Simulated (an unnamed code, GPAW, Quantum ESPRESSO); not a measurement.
# Bands by layer and vacuum level of the (001) face of ZrGeTe (12-atom slab), part 6 of 10

Aim: the bands that angle-resolved photoemission would see on the (001) face of ZrGeTe (12-atom slab), and the vacuum level.

From the literature, measured:
- Band energy, surface-state Dirac point at X-bar, binding energy below the Fermi level, approximate: 400 meV (ARPES; single crystal cleaved in situ, measured at 15-20 K; surface-state feature, needs a slab calculation; position relative to the Fermi level depends on sample doping). “Observation of Gapless Dirac Surface States in ZrGeTe”, 2017, arxiv:1711.08011.
- Spin–orbit splitting, Rashba momentum splitting of the floating surface state at X-bar along M-X-M: 0.015 A-1 (ARPES, second derivative of intensity; (001) surface of a vapor-transport-grown single crystal; 80 K; only a trace of splitting, seen in second-derivative ARPES intensity; compared in the paper with a calculated momentum offset of 0.0146 A-1). “Dirac Nodal Line and Rashba Splitting Surface States in Nonsymmorphic ZrGeTe”, 2019, arxiv:1912.07002.

unnamed code, Quantum ESPRESSO 7.5 and GPAW 26.7.0; DFT, LDA, plane-wave PAW, default files, scalar-relativistic (the session's first sound run).

So far, work function, upper face (eV): step 3 (relaxing the atoms, LDA) 4.96; step 4 (bands by layer, LDA) 4.84; step 5 (with spin–orbit coupling, LDA spin-orbit) 4.83; step 8 (Quantum ESPRESSO: planar potential) 4.85.

**9. Projected DOS and spectra**

Level of this step: DFT, LDA, plane waves, ultrasoft GBRV pseudopotentials, scalar-relativistic (Quantum ESPRESSO).

projwfc.x splits the states by atom and shell, which the spectra need, since each shell has its own cross section.

Contents of projwfc.in:

```
&projwfc
  prefix = 'pes'
  outdir = './tmp'
  filpdos = 'pes'
  ngauss = 0
  degauss = 0.00882
  DeltaE = 0.05
  Emin = -25.49
  Emax = 16.51
/
```

Run with:

```
$ OMP_NUM_THREADS=1 mpirun -n 4 projwfc.x -in projwfc.in > projwfc.out
```

The log of the run:

```text
[banner, memory and clock lines left out]
Program PROJWFC v.7.5 starts

          URL

     ./tmp/pes.save/

     IMPORTANT: XC functional enforced from input :
     Exchange-correlation= PZ
                           (   1   1   0   0   0   0   0)
     Any further DFT definition will be discarded
     Please, verify this is what you really want

     negative rho (up, down):  2.432E-01 0.000E+00

     Gaussian broadening (read from input): ngauss,degauss=   0    0.008820

     Calling projwave ....
     one sub-group per band group will be used

     linear algebra parallelized on   4 procs

  Problem Sizes
  natomwfc =          104
  nx       =           52
  nbnd     =           79
  nkstot   =           15
  npwx     =         3368
  nkb      =          196

     Atomic states used for projection
     (read from pseudopotential files):

     state #   1: atom   1 (Te ), wfc  1 (l=0 m= 1)
     state #   2: atom   1 (Te ), wfc  2 (l=1 m= 1)
     state #   3: atom   1 (Te ), wfc  2 (l=1 m= 2)
     state #   4: atom   1 (Te ), wfc  2 (l=1 m= 3)
     state #   5: atom   2 (Zr ), wfc  1 (l=0 m= 1)
     state #   6: atom   2 (Zr ), wfc  2 (l=1 m= 1)
     state #   7: atom   2 (Zr ), wfc  2 (l=1 m= 2)
     state #   8: atom   2 (Zr ), wfc  2 (l=1 m= 3)
     state #   9: atom   2 (Zr ), wfc  3 (l=2 m= 1)
     state #  10: atom   2 (Zr ), wfc  3 (l=2 m= 2)
     state #  11: atom   2 (Zr ), wfc  3 (l=2 m= 3)
     state #  12: atom   2 (Zr ), wfc  3 (l=2 m= 4)
     state #  13: atom   2 (Zr ), wfc  3 (l=2 m= 5)
     state #  14: atom   2 (Zr ), wfc  4 (l=0 m= 1)
     state #  15: atom   2 (Zr ), wfc  5 (l=1 m= 1)
     state #  16: atom   2 (Zr ), wfc  5 (l=1 m= 2)
     state #  17: atom   2 (Zr ), wfc  5 (l=1 m= 3)
     state #  18: atom   3 (Ge ), wfc  1 (l=2 m= 1)
     state #  19: atom   3 (Ge ), wfc  1 (l=2 m= 2)
     state #  20: atom   3 (Ge ), wfc  1 (l=2 m= 3)
     state #  21: atom   3 (Ge ), wfc  1 (l=2 m= 4)
     state #  22: atom   3 (Ge ), wfc  1 (l=2 m= 5)
     state #  23: atom   3 (Ge ), wfc  2 (l=0 m= 1)
     state #  24: atom   3 (Ge ), wfc  3 (l=1 m= 1)
     state #  25: atom   3 (Ge ), wfc  3 (l=1 m= 2)
     state #  26: atom   3 (Ge ), wfc  3 (l=1 m= 3)
     state #  27: atom   4 (Ge ), wfc  1 (l=2 m= 1)
     state #  28: atom   4 (Ge ), wfc  1 (l=2 m= 2)
     state #  29: atom   4 (Ge ), wfc  1 (l=2 m= 3)
     state #  30: atom   4 (Ge ), wfc  1 (l=2 m= 4)
     state #  31: atom   4 (Ge ), wfc  1 (l=2 m= 5)
     state #  32: atom   4 (Ge ), wfc  2 (l=0 m= 1)
     state #  33: atom   4 (Ge ), wfc  3 (l=1 m= 1)
[...]
state #  36: atom   5 (Zr ), wfc  1 (l=0 m= 1)
     state #  37: atom   5 (Zr ), wfc  2 (l=1 m= 1)
     state #  38: atom   5 (Zr ), wfc  2 (l=1 m= 2)
[...]
state #  49: atom   6 (Te ), wfc  1 (l=0 m= 1)
     state #  50: atom   6 (Te ), wfc  2 (l=1 m= 1)
     state #  51: atom   6 (Te ), wfc  2 (l=1 m= 2)
     state #  52: atom   6 (Te ), wfc  2 (l=1 m= 3)
     state #  53: atom   7 (Te ), wfc  1 (l=0 m= 1)
     state #  54: atom   7 (Te ), wfc  2 (l=1 m= 1)
     state #  55: atom   7 (Te ), wfc  2 (l=1 m= 2)
     state #  56: atom   7 (Te ), wfc  2 (l=1 m= 3)
[...]
state #  80: atom  10 (Ge ), wfc  1 (l=2 m= 2)
     state #  81: atom  10 (Ge ), wfc  1 (l=2 m= 3)
     state #  82: atom  10 (Ge ), wfc  1 (l=2 m= 4)
     state #  83: atom  10 (Ge ), wfc  1 (l=2 m= 5)
     state #  84: atom  10 (Ge ), wfc  2 (l=0 m= 1)
     state #  85: atom  10 (Ge ), wfc  3 (l=1 m= 1)
     state #  86: atom  10 (Ge ), wfc  3 (l=1 m= 2)
     state #  87: atom  10 (Ge ), wfc  3 (l=1 m= 3)
[...]
state #  93: atom  11 (Zr ), wfc  3 (l=2 m= 2)
     state #  94: atom  11 (Zr ), wfc  3 (l=2 m= 3)
     state #  95: atom  11 (Zr ), wfc  3 (l=2 m= 4)
     state #  96: atom  11 (Zr ), wfc  3 (l=2 m= 5)
     state #  97: atom  11 (Zr ), wfc  4 (l=0 m= 1)
     state #  98: atom  11 (Zr ), wfc  5 (l=1 m= 1)
     state #  99: atom  11 (Zr ), wfc  5 (l=1 m= 2)
     state # 100: atom  11 (Zr ), wfc  5 (l=1 m= 3)
     state # 101: atom  12 (Te ), wfc  1 (l=0 m= 1)
     state # 102: atom  12 (Te ), wfc  2 (l=1 m= 1)
     state # 103: atom  12 (Te ), wfc  2 (l=1 m= 2)
     state # 104: atom  12 (Te ), wfc  2 (l=1 m= 3)

 k =   0.0000000000  0.0000000000  0.0000000000
==== e(   1) =   -44.77896 eV ====
     psi = 0.483*[#   5]+0.483*[#  88]+0.005*[#  24]+0.005*[#  33]+0.005*[#  76]
          +0.005*[#  85]+0.002*[#   2]+0.002*[# 102]+0.002*[#  46]+0.002*[#  67]

    |psi|^2 = 1.000
==== e(   2) =   -44.77896 eV ====
     psi = 0.483*[#   5]+0.483*[#  88]+0.005*[#  24]+0.005*[#  33]+0.005*[#  76]
          +0.005*[#  85]+0.003*[#  46]+0.003*[#  67]+0.002*[#   2]+0.002*[# 102]

    |psi|^2 = 1.000
==== e(   3) =   -44.74761 eV ====
     psi = 0.482*[#  36]+0.482*[#  57]+0.005*[#  24]+0.005*[#  33]+0.005*[#  76]
          +0.005*[#  85]+0.003*[#  46]+0.003*[#  67]+0.002*[#  15]+0.002*[#  98]

    |psi|^2 = 1.000
==== e(   4) =   -44.74739 eV ====
     psi = 0.482*[#  36]+0.482*[#  57]+0.005*[#  24]+0.005*[#  33]+0.005*[#  50]
          +0.005*[#  54]+0.005*[#  76]+0.005*[#  85]+0.002*[#  15]+0.002*[#  98]

    |psi|^2 = 1.000
==== e(   5) =   -22.89824 eV ====
     psi = 0.485*[#   6]+0.485*[#  89]+0.005*[#  37]+0.005*[#  58]+0.002*[#  46]
          +0.002*[#  67]+0.001*[#  15]+0.001*[#  24]+0.001*[#  33]+0.001*[#  76]
          +0.001*[#  85]+0.001*[#  98]
    |psi|^2 = 1.000
==== e(   6) =   -22.89815 eV ====
     psi = 0.487*[#   6]+0.487*[#  89]+0.004*[#  37]+0.004*[#  58]+0.002*[#  46]
          +0.002*[#  67]+0.001*[#  24]+0.001*[#  33]+0.001*[#  76]+0.001*[#  85]
          +0.001*[#  15]+0.001*[#  98]
    |psi|^2 = 1.000
==== e(   7) =   -22.85055 eV ====
     psi = 0.482*[#  37]+0.482*[#  58]+0.005*[#   6]+0.005*[#  89]+0.004*[#  46]
          +0.004*[#  67]+0.002*[#  24]+0.002*[#  33]+0.002*[#  76]+0.002*[#  85]
          +0.001*[#  49]+0.001*[#  53]
    |psi|^2 = 1.000
==== e(   8) =   -22.84978 eV ====
     psi = 0.242*[#  38]+0.242*[#  39]+0.242*[#  59]+0.242*[#  60]+0.004*[#  47]
          +0.004*[#  48]+0.004*[#  68]+0.004*[#  69]+0.002*[#  51]+0.002*[#  52]
          +0.002*[#  55]+0.002*[#  56]+0.001*[#   7]+0.001*[#   8]+0.001*[#  90]
          +0.001*[#  91]
    |psi|^2 = 1.000
==== e(   9) =   -22.84978 eV ====
     psi = 0.242*[#  38]+0.242*[#  39]+0.242*[#  59]+0.242*[#  60]+0.004*[#  47]
          +0.004*[#  48]+0.004*[#  68]+0.004*[#  69]+0.002*[#  51]+0.002*[#  52]
          +0.002*[#  55]+0.002*[#  56]+0.001*[#   7]+0.001*[#   8]+0.001*[#  90]
          +0.001*[#  91]
    |psi|^2 = 1.000
==== e(  10) =   -22.84863 eV ====
     psi = 0.242*[#  38]+0.242*[#  39]+0.242*[#  59]+0.242*[#  60]+0.004*[#  47]
[...]
+0.003*[#  47]+0.003*[#  48]+0.003*[#  68]+0.003*[#  69]
[...]
+0.003*[#  47]+0.003*[#  48]+0.003*[#  68]+0.003*[#  69]
[...]
+0.005*[#  15]+0.005*[#  98]+0.003*[#  36]+0.003*[#  57]
[...]
+0.002*[#  42]+0.002*[#  62]+0.002*[#  63]
[...]
+0.002*[#  42]+0.002*[#  62]+0.002*[#  63]
[...]
+0.001*[#  75]+0.001*[#  84]
[...]
+0.044*[#  33]+0.044*[#  76]+0.044*[#  85]
[...]
+0.004*[#   1]+0.004*[# 101]+0.002*[#  36]+0.002*[#  57]
[...]
+0.002*[#  35]+0.002*[#  78]+0.002*[#  86]
[...]
+0.002*[#  45]+0.002*[#  66]
[...]
+0.002*[#  76]+0.002*[#  85]
[...]
psi = 0.487*[#  44]+0.487*[#  65]+0.004*[#  13]+0.004*[#  96]
[...]
psi = 0.487*[#  44]+0.487*[#  65]+0.006*[#  13]+0.006*[#  96]
[...]
psi = 0.490*[#  13]+0.490*[#  96]+0.004*[#  44]+0.004*[#  65]
[...]
psi = 0.488*[#  13]+0.488*[#  96]+0.007*[#  44]+0.007*[#  65]
[...]
+0.002*[#  77]+0.002*[#  87]
[...]
+0.002*[#  77]+0.002*[#  87]
[...]
+0.001*[#  45]+0.001*[#  66]+0.001*[#   1]+0.001*[# 101]
[...]
+0.001*[#  66]
[...]
+0.020*[#  51]+0.020*[#  52]+0.020*[#  55]+0.020*[#  56]
[...]
k =   0.0000000000  0.1250000000  0.0000000000
[...]
+0.002*[#  46]+0.002*[#  67]+0.002*[#   2]+0.002*[# 102]
[...]
+0.002*[#   2]+0.002*[# 102]+0.001*[#  46]+0.001*[#  67]
[...]
+0.002*[#  46]+0.002*[#  67]+0.002*[#  15]+0.002*[#  98]
[...]
+0.003*[#  68]+0.003*[#  69]+0.001*[#  15]+0.001*[#  98]
[...]
+0.002*[#  68]+0.002*[#  69]+0.001*[#  37]+0.001*[#  58]
[...]
+0.001*[#  56]
[...]
+0.002*[#  55]+0.002*[#  56]
[...]
+0.001*[#  91]
[...]
+0.001*[#  97]
[...]
+0.001*[#  76]+0.001*[#  85]+0.001*[# 103]+0.001*[# 104]
[...]
+0.002*[#  76]+0.002*[#  85]+0.002*[#  15]+0.002*[#  98]
[...]
+0.001*[# 103]+0.001*[# 104]
[...]
+0.001*[# 103]+0.001*[# 104]
[...]
+0.001*[#  55]+0.001*[#  56]
[...]
+0.001*[#   2]+0.001*[# 102]
[...]
+0.001*[#  56]
[...]
+0.002*[#  93]+0.002*[#  94]+0.002*[#   1]+0.002*[# 101]
[...]
+0.001*[#  95]
[...]
+0.001*[#  94]
[...]
+0.001*[#  84]
[...]
k =   0.0000000000  0.2500000000  0.0000000000
[...]
+0.001*[#  51]+0.001*[#  52]+0.001*[#  55]+0.001*[#  56]
[...]
+0.001*[# 102]
[...]
+0.002*[#  76]+0.002*[#  85]+0.001*[#  50]+0.001*[#  54]
[...]
+0.001*[#  98]
[...]
psi = 0.250*[#  22]+0.250*[#  31]+0.250*[#  74]+0.250*[#  83]
[...]
psi = 0.250*[#  22]+0.250*[#  31]+0.250*[#  74]+0.250*[#  83]
[...]
psi = 0.249*[#  21]+0.249*[#  30]+0.249*[#  73]+0.249*[#  82]
[...]
psi = 0.249*[#  21]+0.249*[#  30]+0.249*[#  73]+0.249*[#  82]
[...]
psi = 0.250*[#  22]+0.250*[#  31]+0.250*[#  74]+0.250*[#  83]
[...]
psi = 0.250*[#  22]+0.250*[#  31]+0.250*[#  74]+0.250*[#  83]
[...]
psi = 0.249*[#  18]+0.249*[#  27]+0.249*[#  70]+0.249*[#  79]
[...]
psi = 0.249*[#  18]+0.249*[#  27]+0.249*[#  70]+0.249*[#  79]
[...]
+0.001*[#  26]+0.001*[#  34]+0.001*[#  77]+0.001*[#  87]
[...]
+0.001*[#  92]
[...]
+0.002*[#  54]
[...]
+0.002*[#  92]
[...]
+0.002*[#  66]
[...]
+0.002*[#  93]+0.002*[#  94]
[...]
+0.001*[# 103]+0.001*[# 104]
[...]
+0.001*[#  99]+0.001*[# 100]
[...]
+0.001*[#  77]+0.001*[#  87]
[...]
+0.001*[#  69]
[...]
+0.002*[#  62]+0.002*[#  63]+0.001*[#  15]+0.001*[#  98]
[...]
[... cut ...]
[...]
+0.003*[#  12]+0.003*[#  95]
[...]
+0.003*[#  64]+0.003*[#  95]
[...]
+0.003*[#  39]+0.003*[#  59]+0.003*[#  60]
[...]
+0.001*[#  15]+0.001*[#  98]+0.001*[#  37]+0.001*[#  58]
[...]
+0.001*[#  39]+0.001*[#  59]+0.001*[#  60]
[...]
+0.001*[#  13]+0.001*[#  96]
[...]
+0.001*[# 102]+0.001*[#   6]+0.001*[#  89]
[...]
+0.002*[#   8]+0.002*[#  90]+0.002*[#  91]
[...]
+0.002*[#   8]+0.002*[#  90]+0.002*[#  91]
[...]
+0.002*[#  92]+0.001*[#   5]+0.001*[#  88]
[...]
+0.001*[#  88]+0.001*[#  37]+0.001*[#  58]
[...]
+0.003*[#  59]+0.003*[#  60]
    |psi|^2 = 0.998
==== e(  57) =     1.55958 eV ====
     psi = 0.195*[#  50]+0.195*[#  54]+0.030*[#  25]+0.030*[#  35]+0.030*[#  78]
[...]
+0.001*[#  89]
    |psi|^2 = 0.996
==== e(  58) =     1.80798 eV ====
     psi = 0.077*[#  50]+0.077*[#  54]+0.047*[#  44]+0.047*[#  65]+0.040*[#  41]
[...]
+0.002*[#   4]+0.002*[# 103]+0.002*[# 104]
    |psi|^2 = 0.995
==== e(  59) =     2.05418 eV ====
     psi = 0.105*[#   2]+0.105*[# 102]+0.055*[#  24]+0.055*[#  33]+0.055*[#  76]
[...]
|psi|^2 = 0.996
==== e(  60) =     2.42018 eV ====
     psi = 0.111*[#   2]+0.111*[# 102]+0.099*[#  50]+0.099*[#  54]+0.035*[#  24]
[...]
+0.001*[#  63]+0.001*[#  97]+0.001*[#  37]+0.001*[#  58]
    |psi|^2 = 0.995
==== e(  61) =     2.69453 eV ====
     psi = 0.118*[#  24]+0.118*[#  33]+0.118*[#  76]+0.118*[#  85]+0.044*[#  41]
[...]
+0.011*[#  16]+0.011*[#  17]+0.011*[#  99]+0.011*[# 100]
    |psi|^2 = 0.996
==== e(  62) =     2.73760 eV ====
     psi = 0.114*[#  24]+0.114*[#  33]+0.114*[#  76]+0.114*[#  85]+0.059*[#  41]
[...]
+0.007*[#  47]+0.007*[#  48]+0.007*[#  68]+0.007*[#  69]
    |psi|^2 = 0.998
==== e(  63) =     2.94470 eV ====
     psi = 0.177*[#   2]+0.177*[# 102]+0.046*[#  24]+0.046*[#  33]+0.046*[#  76]
[...]
+0.030*[#  94]+0.016*[#  40]+0.016*[#  61]+0.012*[#   1]+0.012*[# 101]
          +0.009*[#  50]+0.009*[#  54]+0.004*[#  44]+0.004*[#  65]+0.004*[#  47]
          +0.004*[#  48]+0.004*[#  68]+0.004*[#  69]+0.003*[#   3]+0.003*[#   4]
          +0.003*[# 103]+0.003*[# 104]+0.002*[#   9]+0.002*[#  92]+0.002*[#  46]
          +0.002*[#  67]+0.001*[#  26]+0.001*[#  34]+0.001*[#  77]+0.001*[#  87]

    |psi|^2 = 0.997
==== e(  64) =     2.97168 eV ====
     psi = 0.215*[#   2]+0.215*[# 102]+0.047*[#  13]+0.047*[#  96]+0.032*[#  41]
          +0.032*[#  42]+0.032*[#  62]+0.032*[#  63]+0.031*[#  24]+0.031*[#  33]
          +0.031*[#  76]+0.031*[#  85]+0.022*[#  10]+0.022*[#  11]+0.022*[#  93]
          +0.022*[#  94]+0.013*[#  50]+0.013*[#  54]+0.012*[#   1]+0.012*[# 101]
          +0.007*[#  26]+0.007*[#  34]+0.007*[#  77]+0.007*[#  87]+0.00
```

Numbers from this step:

```yaml
share_of_occupied_states_in_no_projected_shell: 0.0019 of the occupied states in the window
dos_at_the_fermi_level: 2.623 states/eV/cell
```

The DOS has structure finer than the step of the table below, so its rows give means over 2 eV, whole bins alone (the curve runs from -29.3 to 2.37 eV). Peaks (eV: height): total -27.4: 91.6, -24.3: 140; Zr 4d -1.3: 4.97, 0.3: 4.87, 1.1: 5.92, 2.3: 13.4; Te 5p -3.9: 4.51, -3.4: 4.63, -2.9: 5.14, -2.4: 4.96; Ge 4p -4.6: 1.96, -2.5: 2.66, -2.1: 3.53, -1.6: 3.04; Te 5s -11.5: 5.42, -10.9: 3.87.

The DOS by E, zero at the Fermi level; means over each step; 7 of 10 lines; values in states/eV/cell:

```csv
E (eV),total,Zr 4d,Te 5p,Ge 4p,Te 5s,Zr 5p,Ge 4s
-28,12.0,0.00592,0.0732,0.0936,0.0109,0.0621,0.0128
-26,0.00113,0,0,8.8e-6,0,7.9e-6,0
-24,20.0,0.00391,2.4e-4,0.00378,3.5e-5,0.0236,0.00139
-22,0,0,0,0,0,0,0
-20,0,0,0,0,0,0,0
-18,0,0,0,0,0,0,0
-16,0,0,0,0,0,0,0
-14,0.138,7.0e-4,0.00155,0.00203,0.0679,0.0293,0.00395
-12,3.27,0.164,0.0334,0.0414,1.99,0.712,0.0877
-10,2.41,0.208,0.0151,0.231,0.653,0.458,0.764
-8,1.44,0.178,0.0122,0.228,0.00776,0.165,0.808
-6,2.39,0.379,0.939,0.336,0.0276,0.152,0.427
-4,6.58,1.32,3.01,1.21,0.110,0.444,0.134
-2,10.1,3.39,3.45,2.42,0.0883,0.456,0.118
0,4.29,2.47,0.646,0.705,0.0500,0.135,0.135
```

Maxima picked by a test of local sharpness, so broad peaks and shoulders can be missing; peaks within 0.45 eV of a curve's cut are left out. Valence peaks, by row, the first 40 of 57 rows:

```csv
photon energy (eV),binding energy (eV),height (% of the maximum within 13 eV),main shell,its share (%)
21.2,9.105,4.271,Zr 4d,66.99
21.2,7.955,6.14,Zr 4d,73.19
21.2,6.705,5.26,Zr 4d,73.07
21.2,4.555,41.08,Te 5p,59.51
21.2,3.855,61.85,Te 5p,59.97
21.2,2.255,100,Te 5p,49.89
21.2,1.355,95.51,Zr 4d,57.26
40.8,27.4,1266,Zr 4p,99.76
40.8,24.3,68.9,Ge 3d,98.88
40.8,10.95,30.35,Te 5s,66.3
40.8,10.05,4.758,Zr 4d,61.31
40.8,9.105,4.482,Zr 4d,71.54
40.8,7.905,6.476,Zr 4d,77.99
40.8,6.705,5.296,Zr 4d,80.41
40.8,4.505,40.79,Te 5p,57.58
40.8,3.855,60.2,Te 5p,56.86
40.8,2.255,100,Zr 4d,50.56
40.8,1.355,94.68,Zr 4d,63.92
150,27.4,473.4,Zr 4p,97.87
150,24.3,4725,Ge 3d,99.99
150,11,100,Te 5s,93.33
150,10.1,10.81,Te 5s,40.23
150,9.105,8.221,Ge 4s,57.57
150,7.905,10.61,Ge 4s,64.94
150,6.705,7.743,Ge 4s,61.73
150,4.555,24.49,Te 5p,44.12
150,3.855,33.18,Te 5p,48.15
150,2.255,52.86,Zr 4d,44.03
150,1.405,49.63,Zr 4d,57.15
1487,27.4,1967,Zr 4p,99.46
1487,24.3,1873,Ge 3d,99.94
1487,11.5,68.46,Te 5s,87.74
1487,11,82.73,Te 5s,88.69
1487,10.05,20.04,Ge 4s,58.69
1487,9.105,19.02,Ge 4s,68.93
1487,7.905,25.53,Ge 4s,74.75
1487,6.705,18.65,Ge 4s,70.99
1487,5.505,32.4,Te 5p,54.07
1487,4.555,48.97,Te 5p,56.45
1487,3.855,69.87,Te 5p,64.72
```

Spectra as before, but with a recipe of its own (widths, and in some runs the light), which changes peak heights and what is resolved: Gaussian 0.3 eV, Lorentzian 0.05 eV plus 0 times the binding energy, linear light, analyser at 0°, emission 75° from the normal, Fermi edge at 300 K; some photon energies differ too.

(Continued in part 7 of 10.)

[Logs are printed without paths, hosts, clocks, repeated set-up lines and the standing remarks that a program may print on its own settings, such as how far it seeks lower states.]

[Hosts, paths, dates, database ids (printed as entryN), source tags and the programs' standing remarks are cut or masked in the printed files.]

[Maps of the electrostatic potential energy from the unnamed code leave out the sawtooth potential of an applied field or a dipole correction, so their vacuum need not be flat; work functions include it.]
